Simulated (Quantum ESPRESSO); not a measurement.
System: Gd2O3, space group P-3m1.

```
Gd O
1.0
     3.68136    0.00000    0.00000
    -1.84068    3.18815    0.00000
     0.00000    0.00000    5.81041
Gd O
2 3
Direct
  0.66667 0.33333 0.75089
  0.33333 0.66667 0.24911
  0.00000 0.00000 0.00000
  0.66667 0.33333 0.35477
  0.33333 0.66667 0.64523
```

Level of theory: DFT PBEsol, scalar-relativistic, plane waves, PseudoDojo norm-conserving, 4f in core pseudopotentials, in Quantum ESPRESSO 7.5. Settings: cutoff 84 Ry, 9×9×4 k-mesh, fixed occupations, acoustic sum rule “crystal”. The files freeze the 4f shell of Gd into the core, so its moment is left out.

Q: Predict the static dielectric tensor (ions relaxed, fixed cell).

With one main axis (trigonal system), two principal values must be equal and the third, along that axis, is free. The principal values of the static dielectric tensor (ions relaxed, fixed cell) are 20.23, 22.00 and 22.00.

Static dielectric tensor (ions relaxed, fixed cell):

```
22.00  0.00  0.00
 0.00 22.00  0.00
 0.00  0.00 20.23
```

Measured cost of this study's runs, whether or not they are used above (PBEsol, Gd2O3, 5 atoms, k-mesh 9×9×4, cutoff 84 Ry), on shared hosts:

| program | run | hardware | wall time |
| --- | --- | --- | --- |
| Quantum ESPRESSO's pw.x | SCF | 4 MPI ranks of Arm Neoverse V1 | 1.8 min |
| Quantum ESPRESSO's ph.x | phonons by linear response | 4 MPI ranks of Arm Neoverse V1 | 44 min |
| Quantum ESPRESSO's dynmat.x | zone-centre modes, IR and Raman | 1 thread of Arm Neoverse V1 | 0.45 s |

Each time is that of one step. Some steps read the files of earlier runs, which need not all be listed here.

[Host names and launcher messages were left out of these logs when they were recorded.]

[Logs are printed without paths, hosts, clocks, repeated set-up lines and the standing remarks that a program may print on its own settings, such as how far it seeks lower states.]

[Hosts, paths, dates, database ids (printed as entryN), source tags and the programs' standing remarks are cut or masked in the printed files.]
